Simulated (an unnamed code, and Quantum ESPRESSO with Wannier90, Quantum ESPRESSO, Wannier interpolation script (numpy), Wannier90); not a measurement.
# Do two codes agree on the Hall response of NbC?

Aim: run one cell of NbC through two programs and see how far the Hall conductivities agree.

Method: PBE, plane waves, spinors with spin–orbit coupling; Wannier interpolation, in the unnamed code, and Quantum ESPRESSO with Wannier90.

## (1) Set-up

Symmetry: Fm-3m, No. 225, cubic system. The conventional cell has a = 4.469 Å, b = 4.469 Å, c = 4.469 Å, α = 90.00°, β = 90.00°, γ = 90.00°. Nearest to Nb lie 6 C at 2.23 Å. C has 6 Nb at 2.23 Å nearest. Farther neighbours are not listed.

Coordinates:

```cif
data_structure
_symmetry_space_group_name_H-M 'Fm-3m'
_symmetry_Int_Tables_number 225
_cell_length_a 4.4691
_cell_length_b 4.4691
_cell_length_c 4.4691
_cell_angle_alpha 90.000
_cell_angle_beta 90.000
_cell_angle_gamma 90.000
_cell_volume 89.26
loop_
_atom_site_label
_atom_site_type_symbol
_atom_site_symmetry_multiplicity
_atom_site_Wyckoff_symbol
_atom_site_fract_x
_atom_site_fract_y
_atom_site_fract_z
_atom_site_occupancy
Nb1 Nb 4 a 0.00000 0.00000 0.00000 1
C1 C 4 b 0.50000 0.00000 0.00000 1
```

The cell is taken from the Crystallography Open Database. 

## (2) Self-consistent run, the unnamed code

Without spin–orbit coupling the spin Hall conductivity of a non-magnetic crystal vanishes, so the run uses two-component states. It also sets the energy scale for the windows of the Wannier step. A path through the zone is solved too, as a test for the model.

File input.yaml:

```yaml
crystal:
  lattice:
    - [0.0, 2.23455, 2.23455]
    - [2.23455, 0.0, 2.23455]
    - [2.23455, 2.23455, 0.0]
  atoms:
    - { symbol: Nb, position: [0.0, 0.0, 0.0] }
    - { symbol: C, position: [0.5, 0.5, 0.5] }
kpoints:
  mp_grid: { grid: [8, 8, 8] }
  band_path:
    path:
      - [0.0, 0.0, 0.0]
      - [0.5, 0.0, 0.5]
      - [0.625, 0.25, 0.625]
      - [0.375, 0.375, 0.75]
      - [0.0, 0.0, 0.0]
      - [0.5, 0.5, 0.5]
    npoints: 15
scf:
  occupations: { method: fermi_dirac, width: 0.05 }
  n_extra_bands: 19
  max_iter: 120
hamiltonian:
  xc: pbe
magnetization:
  noncollinear: true
  spin_orbit: true
output:
  write_bands: true
  eigenvalues: true
checkpoint:
  write: ck
```

On the command line:

```
$ dft run input.yaml --threads 2 --pin off --max-ram 6144MiB --backend cpu --events-out ev --progress --plain --runs-dir out
```

Numbers of over 12 decimals in the logs are rounded to 6 here.

Output:

```text
scf.n_extra_bands = 19 over 17 filled bands (N_el = 17.0): the run solves 36 bands
Engine: dft, aarch64-unknown-linux-gnu
Pseudopotentials: kind: paw_fr
Pseudopotential: Nb, paw_fr, valence charge 13, recommended cutoff 420 eV (normal), Nb.paw#standard-fr
Pseudopotential: C, paw_fr, valence charge 4, recommended cutoff 420 eV (normal), C.paw#standard-fr
Functional definition: PBE
[...]
k-point 0: bands = [... 13 lower, 17.4578, 17.5561, 17.5561, 18.5299, 18.5299, 18.6013, 18.6013, 18.6013, ... 15 higher]
  k-point 1: bands = [... 13 lower, 16.5078, 16.5492, 16.5492, 18.0739, 18.0739, 18.0934, 18.0934, 19.2263, ... 15 higher]
  k-point 2: bands = [... 13 lower, 14.9668, 14.9981, 14.9981, 19.0262, 19.0262, 19.0354, 19.0354, 19.9668, ... 15 higher]
  k-point 28: bands = [... 13 lower, 14.3449, 14.4976, 14.4976, 20.3372, 20.3372, 20.3409, 20.3409, 22.0441, ... 15 higher]
[key lines of the parts left out:]
SCF converged after 7 iterations
Magnetization: |M| = 0.0000 μB,  M = (+0.0000, +0.0000, +0.0000) μB
Free energy (F): -4805.309871 eV
Fermi energy:    18.935539 eV
```

The job ended after 5 s (2 threads of Arm Neoverse V2, shared host; peak memory 0.34 GiB).

Numbers from this step:

```yaml
fermi_energy: 18.94 eV
```

The run, held to time reversal, converged; its Fermi energy lies at 18.94 eV on this program's zero.

## (3) Wannier functions

Hall sums need up to millions of k-points, far too many to solve directly. Wannier functions carry the Hamiltonian from a coarse mesh to any point. States in the frozen window are kept exactly on the mesh, and the wide outer window gives the s and p orbitals states to project on.

Trial orbitals: Nb 5s, Nb 5p, Nb 4d, C 2s and C 2p (26 spinor functions). The windows are counted from the Fermi energy of the run before: outer to 48.0 eV above it, frozen to 3.0 eV.

input.yaml, the sections that differ from step 2:

```yaml
kpoints:
  mp_grid: { grid: [8, 8, 8] }
checkpoint:
  read: ck
output:
  wannier:
    kmesh: [5, 5, 5]
    projections:
      - { species: Nb, l: s, shell: 5 }
      - { species: Nb, l: p, shell: 5 }
      - { species: Nb, l: d, shell: 4 }
      - { species: C, l: s, shell: 2 }
      - { species: C, l: p, shell: 2 }
    seedname: w
    disentanglement: { window: [5.22, 66.94], frozen_window: [5.22, 21.94] }
# crystal, scf, hamiltonian, magnetization: as in step 2
```

Output:

```text
Nb: the file doesn't list 5p, so it is added from the neutral free atom; the dataset's partial waves leave at most 1.7e-3 of an orbital's norm unspanned inside its sphere
[...]
Crystal: 2 atoms, lattice volume = 22.315 Å³
Basis set: ecut = 420 eV, 411 PW (Γ)
Bands: 36, of which v1, the nominal top of the filled ones, is band 17 counted from 1 (16 counted from 0)
[...]
k-point 0: bands = [... 13 lower, 17.4579, 17.5562, 17.5562, 18.5298, 18.5298, 18.6012, 18.6012, 18.6012, ... 15 higher]
  k-point 1: bands = [... 13 lower, 16.5078, 16.5492, 16.5492, 18.0739, 18.0739, 18.0934, 18.0934, 19.2263, ... 15 higher]
  k-point 2: bands = [... 13 lower, 14.9668, 14.9981, 14.9981, 19.0262, 19.0262, 19.0354, 19.0354, 19.9668, ... 15 higher]
  k-point 28: bands = [... 13 lower, 14.3449, 14.4976, 14.4976, 20.3372, 20.3372, 20.3409, 20.3409, 22.0442, ... 15 higher]
[key lines of the parts left out:]
SCF converged after 2 iterations
Magnetization: |M| = 0.0000 μB,  M = (+0.0000, +0.0000, +0.0000) μB
Free energy (F): -4805.309871 eV
Fermi energy:    18.935565 eV
```

Run time: 11 s. Hardware: 2 threads; peak memory 0.61 GiB; 20 s of CPU time.

The run wrote the overlaps, projections and energies for the next step.

## (4) Berry-phase sums

The spin Berry curvature peaks sharply where spin–orbit coupling splits states near the Fermi energy, so the sum is repeated on finer meshes, and a temperature smooths the occupation step.

A script picks the subspace from the projections, lowers the spread by a short descent, and takes spin and orbital operators from the orthonormalised projections. Pairs of states closer than 0.02 eV are damped in the spin and orbital sums (the key broadening serves the optics alone). Meshes are rounded to multiples of the Wannier mesh, and the results are averaged over the point group, which imposes its zeros and equalities. The tops of the windows are set anew from the energies on the Wannier mesh. 

File berry.in:

```
seed = w
model = projections
fermi_energy = 18.93554
temperature = 300
threads = 2
electrons = 9
meshes = 30 30 30  65 65 65  95 95 95
reduce_mesh = true
outer_window = 5.22 66.63
frozen_window = 5.22 21.94
subspace_iterations = 15
spread_steps = 150
start = atomic
broadening = 0.2
bands_file = bands.tsv
path = 0 0 0  0.5 0 0.5  0.625 0.25 0.625  0.375 0.375 0.75  0 0 0  0.5 0.5 0.5
check_window = 1.5
```

On the command line:

```
$ python berry.py berry.in
```

Output:

```text
Wannier interpolation of Berry-phase quantities

 bands 72, functions 26, k-points 125 (5 5 5), neighbours 8
 states in the outer window: 56 to 62; frozen: 12 to 18
 subspace: Omega_I = 18.9452 A^2 after 15 iterations; least singular value of the projections 4.64e-02; spread descent 19 steps; share on the trial orbitals 0.9858
 total spread 31.1160 A^2
   n      centre (A)                     spread (A^2)
   1    0.0000    0.0000    0.0000     1.8180
   2    0.0000    0.0000    0.0000     1.8180
   3    0.0000    0.0000    0.0000     1.8917
   4    0.0000    0.0000    0.0000     1.8917
   5    0.0000    0.0000    0.0000     1.8917
   6    0.0000    0.0000    0.0000     1.8917
[...]
sums are averaged over 96 operations of the point group (48 with time reversal)
 Fermi level of the model for 9 electrons at 300 K: 18.8124 eV (-123 meV from the typed one)

 bands on the path within 1.5 eV of the Fermi level: miss against the run's own, r.m.s. 21.3 meV, largest 101 meV (578 levels)
 model ready after 9 s

 anomalous Hall conductivity at the Fermi level (S/cm)
   mesh            T = 0: yz          zx          xy    |  T: yz          zx          xy       seconds   points summed
   30   30   30          0.0         0.0         0.0  |         0.0         0.0         0.0      15.2     27000
   65   65   65          0.0         0.0         0.0  |         0.0         0.0         0.0       6.0     10500
   95   95   95          0.0         0.0         0.0  |         0.0         0.0         0.0      15.6     27500
 mesh 30 30 30: spin Hall z:xy x:yz y:zx    -103.1    -103.1    -103.1; orbital    2455.7    2455.7    2455.7; Nernst   0.000   0.000   0.000
 mesh 65 65 65: spin Hall z:xy x:yz y:zx    -109.9    -109.9    -109.9; orbital    2453.4    2453.4    2453.4; Nernst   0.000   0.000   0.000
 mesh 95 95 95: spin Hall z:xy x:yz y:zx    -105.6    -105.6    -105.6; orbital    2452.6    2452.6    2452.6; Nernst   0.000   0.000   0.000
 largest part removed by the averaging on the shifted mesh 30 30 30 (noise of model and mesh): ahc 0, shc 13, ohc 46

 at the Fermi level, T = 300 K: states below 9.000, density of states 0.735 /eV a cell
[...]
plasma energies xx yy zz (eV):    7.492    7.492    7.492
[...]
spin Hall conductivity ((hbar/e) S/cm); rows current, columns field
   x         0.0        0.0        0.0
             0.0        0.0     -105.6
             0.0      105.6        0.0
   y         0.0        0.0      105.6
             0.0        0.0        0.0
          -105.6        0.0        0.0
   z         0.0     -105.6        0.0
           105.6        0.0        0.0
             0.0        0.0        0.0
 orbital (atom-centred) Hall conductivity ((hbar/e) S/cm); rows current, columns field
   x         0.0        0.0        0.0
             0.0        0.0     2452.6
             0.0    -2452.6        0.0
   y         0.0        0.0    -2452.6
             0.0        0.0        0.0
          2452.6        0.0        0.0
   z         0.0     2452.6        0.0
         -2452.6        0.0        0.0
             0.0        0.0        0.0
[...]
done after 46 s
```

Run time: 46 s. Hardware: 2 threads; peak memory 0.44 GiB; 85 s of CPU time.

Counting electrons on the dense mesh moves the Fermi energy by -123 meV from the typed one; the mesh and smearing of the self-consistent run and the miss of the model all enter. All sums of the script use the moved value.

The model follows the run's bands within 1.5 eV of the Fermi energy to 21 meV r.m.s. and 101 meV at worst, inside the 50 and 400 meV that were set as limits.

On the meshes from coarse to fine the spin Hall component z:xy at 300 K reads -103, -110 and -106 (hbar/e) S/cm. The last step changes it by about 4 %.

T = 300 K, mesh [95, 95, 95]. Table of spin Hall conductivity, z:xy = x:yz = y:zx by shift of the Fermi energy, zero at the neutral filling:

```tsv
shift of the Fermi energy (eV)	spin Hall conductivity, z:xy = x:yz = y:zx ((hbar/e) S/cm)
-1.50	-494
-1.35	-350
-1.20	-157
-1.05	-102
-0.95	-125
-0.80	-215
-0.65	-154
-0.50	-127
-0.35	-122
-0.20	-131
-0.05	-111
0.00	-106
0.05	-104
0.20	-94.4
0.35	-93.7
0.50	-110
0.65	-108
0.80	-124
0.95	-147
1.05	-114
1.20	-130
1.35	-87.8
1.50	-59.4
```

## (5) SCF on spinors, Quantum ESPRESSO

The second program starts from the same cell.

File scf.in:

```
&control
  calculation = 'scf', prefix = 'w', outdir = './tmp', pseudo_dir = './pseudo'
/
&system
  ibrav = 0, nat = 2, ntyp = 2
  ecutwfc = 70
  occupations = 'smearing', smearing = 'fd', degauss = 0.003675
  nbnd = 37
  noncolin = .true., lspinorb = .true.
/
&electrons
  conv_thr = 1e-09, mixing_beta = 0.4, mixing_mode = 'TF', electron_maxstep = 100
/
CELL_PARAMETERS angstrom
 0.00000000 2.23455000 2.23455000
 2.23455000 0.00000000 2.23455000
 2.23455000 2.23455000 0.00000000
ATOMIC_SPECIES
 Nb 1.0 Nb.upf
 C 1.0 C.upf
ATOMIC_POSITIONS crystal
 Nb 0.00000000 0.00000000 0.00000000
 C 0.50000000 0.50000000 0.50000000
K_POINTS automatic
 6 6 6 0 0 0
```

On the command line:

```
$ OMP_NUM_THREADS=1 mpirun -n 2 pw.x -nk 2 -in scf.in > scf.out
```

Output:

```text
[excerpt: banner, timings and solver notes left out]
Program PWSCF v.7.5 starts
     bravais-lattice index     =            0
     lattice parameter (alat)  =       5.9718  a.u.
     unit-cell volume          =     150.5902 (a.u.)^3
     number of atoms/cell      =            2
     number of atomic types    =            2
     number of electrons       =        17.00
     number of Kohn-Sham states=           37
[...]
Called by electrons:
     Called by c_bands:
     Called by *egterg:
     Called by h_psi:
     General routines
     Parallel routines
=------------------------------------------------------------------------------=
   JOB DONE.
=------------------------------------------------------------------------------=
=------------------------------------------------------------------------------=
   JOB DONE.
=------------------------------------------------------------------------------=
[key lines of the parts left out:]
!    total energy              =    -136.69951051 Ry
the Fermi energy is    18.9595 ev
convergence has been achieved in  11 iterations
```

Hardware: 2 MPI ranks.

Numbers from this step:

| Quantity | Value |
| --- | --- |
| Fermi energy | 18.96 eV |

The run, held to time reversal, converged; its Fermi energy lies at 18.96 eV on this program's zero.

## (6) Non-self-consistent run

This interface needs every point of a uniform mesh, without symmetry, and many empty states for the outer window.

File nscf.in:

```
&control
  calculation = 'nscf', prefix = 'w', outdir = './tmp', pseudo_dir = './pseudo', verbosity = 'low'
/
&system
  ibrav = 0, nat = 2, ntyp = 2
  ecutwfc = 70
  occupations = 'smearing', smearing = 'fd', degauss = 0.003675
  nbnd = 62
  noncolin = .true., lspinorb = .true.
  nosym = .true., noinv = .true.
/
&electrons
  conv_thr = 1e-09, mixing_beta = 0.4, mixing_mode = 'TF', electron_maxstep = 100, diago_full_acc = .true.
/
CELL_PARAMETERS angstrom
 0.00000000 2.23455000 2.23455000
 2.23455000 0.00000000 2.23455000
 2.23455000 2.23455000 0.00000000
ATOMIC_SPECIES
 Nb 1.0 Nb.upf
 C 1.0 C.upf
ATOMIC_POSITIONS crystal
 Nb 0.00000000 0.00000000 0.00000000
 C 0.50000000 0.50000000 0.50000000
K_POINTS crystal
125
 0.0000000000 0.0000000000 0.0000000000 0.00800000
 0.0000000000 0.0000000000 0.2000000000 0.00800000
 0.0000000000 0.0000000000 0.4000000000 0.00800000
 ... (the rest of the uniform mesh)
```

On the command line:

```
$ OMP_NUM_THREADS=1 mpirun -n 2 pw.x -nk 2 -in nscf.in > nscf.out
```

Output:

```text
[excerpt: banner, timings and solver notes left out]
[banner, memory and clock lines left out]
     bravais-lattice index     =            0
     lattice parameter (alat)  =       5.9718  a.u.
     unit-cell volume          =     150.5902 (a.u.)^3
     number of atoms/cell      =            2
     number of atomic types    =            2
     number of electrons       =        17.00
     number of Kohn-Sham states=           62
     kinetic-energy cutoff     =      70.0000  Ry
     charge density cutoff     =     280.0000  Ry
[...]
Dense  grid:    11935 G-vectors     FFT dimensions: (  32,  32,  32)
     The potential is recalculated from file :
     ./tmp/w.save/charge-density
     Starting wfcs are   28 randomized atomic wfcs +   34 random wfcs
     Band Structure Calculation
     End of band structure calculation
     Number of k-points >= 100: set verbosity='high' to print the bands.
     the Fermi energy is    18.8378 ev
     (compare with:    18.9595 eV, computed in scf)
     XML data file, pseudopotentials, collected wavefunctions
```

Hardware: 2 MPI ranks.

## (7) The interface to Wannier90

Overlaps between neighbouring points give spreads and the position operator; the spin matrices serve the spin current.

File pw2wan.in:

```
&inputpp
  outdir = './tmp', prefix = 'w', seedname = 'w'
  write_mmn = .true., write_amn = .true., write_spn = .true., spn_formatted = .true.
/
```

On the command line:

```
$ OMP_NUM_THREADS=1 mpirun -n 2 pw2wannier90.x -in pw2wan.in > pw2wannier90.out
```

Output:

```text
[excerpt: banner, timings and solver notes left out]
[banner, memory and clock lines left out]
     Reading nscf_save data
     ./tmp/w.save/
     IMPORTANT: XC functional enforced from input :
     Exchange-correlation= PBE
                           (   1   4   3   4   0   0   0)
     Any further DFT definition will be discarded
     Please, verify this is what you really want
     Reading collected, re-writing distributed wavefunctions
      Spin CASE ( non-collinear )
  Wannier mode is: standalone
  -----------------
  *** Reading nnkp
  -----------------
[...]
0.000000    0.000000    0.000000  1  1  1    1.000000
[... cut ...]
  *** Compute  A projections
  Number of local k points =      125
  AMN calculated
  ---------------
  *** Compute  M
  ---------------
  Number of local k points =      125
  MMN calculated
  ------------------
  *** Compute  Spin
  ------------------
  Number of local k points =      125
  SPIN calculated
  *** Orbital terms are not computed
  *** SHC terms are not computed
  ----------------
  *** Write bands
  ----------------
  *** Plot info is not printed
  *** Parity info is not printed
  ------------
  *** Stop pp
  ------------
     Internal routines:
     Internal routines:
```

## (8) Wannier90

The subspace is chosen for smoothness across the zone with the frozen states kept; with no localisation steps the functions are the projections of the trial orbitals on that subspace.

File w.win:

```
num_wann = 26
num_bands = 54
exclude_bands = 1-8
dis_win_max = 59.51
dis_froz_max = 21.96
dis_num_iter = 100
dis_conv_tol = 1e-7
dis_mix_ratio = 0.8
num_iter = 0
conv_tol = 1e-6
conv_window = 4
num_print_cycles = 50
guiding_centres = true
spinors = true
spn_formatted = true
write_u_matrices = true
begin projections
f=0.000000,0.000000,0.000000:s;p;d
f=0.500000,0.500000,0.500000:s;p
end projections
begin unit_cell_cart
ang
 0.00000000 2.23455000 2.23455000
 2.23455000 0.00000000 2.23455000
 2.23455000 2.23455000 0.00000000
end unit_cell_cart
begin atoms_frac
Nb 0.00000000 0.00000000 0.00000000
C 0.50000000 0.50000000 0.50000000
end atoms_frac
mp_grid = 5 5 5
begin kpoints
 0.0000000000 0.0000000000 0.0000000000
 0.0000000000 0.0000000000 0.2000000000
 0.0000000000 0.0000000000 0.4000000000
 ... (the rest of the uniform mesh)
end kpoints
```

On the command line:

```
$ OMP_NUM_THREADS=1 mpirun -n 2 wannier90.x w > wannier90.out
```

Output:

```text
[excerpt: banners, tables of k-points and intermediate centres left out]
                                    SYSTEM
                                    ------
                              Lattice Vectors (Ang)
                    a_1     0.000000   2.234550   2.234550
                    a_2     2.234550   0.000000   2.234550
                    a_3     2.234550   2.234550   0.000000
                   Unit Cell Volume:      22.31517  (Ang^3)
                        Reciprocal-Space Vectors (Ang^-1)
                    b_1    -1.405917   1.405917   1.405917
[...]
 All done: wannier90 exiting
```

Wannier90's subspace iteration was stopped at its cap, which is common practice; the check of the interpolation is the first test of the model.

This step gave:

```yaml
gauge_invariant_spread: 20.01 Å²
diagonal_spread: 6.89e-5 Å²
off_diagonal_spread: 14.86 Å²
total_spread: 34.87 Å²
```

Interpolated by postw90 (geninterp) along a path through the zone, the model misses the run's bands near the Fermi energy by 18 meV r.m.s. (116 meV at most).

[end of part 1 of 2]

[Logs and program files are shortened in this print: banners, set-up blocks, solver, clock and traceback lines can be left out without a mark of their own.]

[Logs are printed without paths, hosts, clocks, repeated set-up lines and the standing remarks that a program may print on its own settings, such as how far it seeks lower states.]

[Hosts, paths, dates, database ids (printed as entryN), source tags and the programs' standing remarks are cut or masked in the printed files.]

[Where a cell is said to come from a database of computed structures, the database is the Materials Project.]

[Lattice constants of own cells that a recipe calls measured were typed without a cited source.]
